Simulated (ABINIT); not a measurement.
An input for ABINIT 10.8.3 (AlN (P6_3/mmc)):

```
acell 3*1.0 Angstrom
rprim 
  3.312115741816 -0.000000000004 0.000000000000
  -1.656057870905 2.868376372688 0.000000000000
  0.000000000000 0.000000000000 4.187563000000
ntypat 2
znucl 13 7
natom 4
typat 1 1 2 2
xred 
  0.333333333333 0.666666666667 0.750000000000
  0.666666666667 0.333333333333 0.250000000000
  0.333333333333 0.666666666667 0.250000000000
  0.666666666667 0.333333333333 0.750000000000
pp_dirpath "pseudos"
pseudos "Al.upf, N.upf"
ecut 36
ngkpt 3 3 4
nshiftk 1
shiftk 0 0 0
kptopt 1
chksymbreak 0
istwfk *1
occopt 1
irdwfk 1
optdriver 3
nband 477
ecuteps 13.2
inclvkb 2
awtr 1
symchi 1
indata_prefix "in"
outdata_prefix "out"
tmpdata_prefix "tmp"
```

```sh
OMP_NUM_THREADS=1 mpirun -n 4 abinit run.abi > log
```

Question: How long will it take on 4 MPI ranks of Arm Neoverse V2, shared host, and how much memory?

It took 2.3 min; on shared hardware allow 69 s to 4.6 min. Peak host memory was 2.0 GiB.

[Paths, hosts, dates, memory and timing lines, banners, echoed tables and standing remarks are left out of the program output.]

[Logs are printed without paths, hosts, clocks, repeated set-up lines and the standing remarks that a program may print on its own settings, such as how far it seeks lower states.]

[Runs of the session that timed out or met a known fault of the program may be left out.]

[Hosts, paths, dates, database ids (printed as entryN), source tags and the programs' standing remarks are cut or masked in the printed files.]

[G0W0 gaps are taken among the corrected bands and points alone; a level outside them can change the order at an edge.]

[Where the unnamed code stands beside ABINIT at settings called matched, ABINIT's density can come from a denser mesh and the files from another edition; pairs whose starting gaps differed by over 0.03 eV were left out, so agreement reads better than it is.]
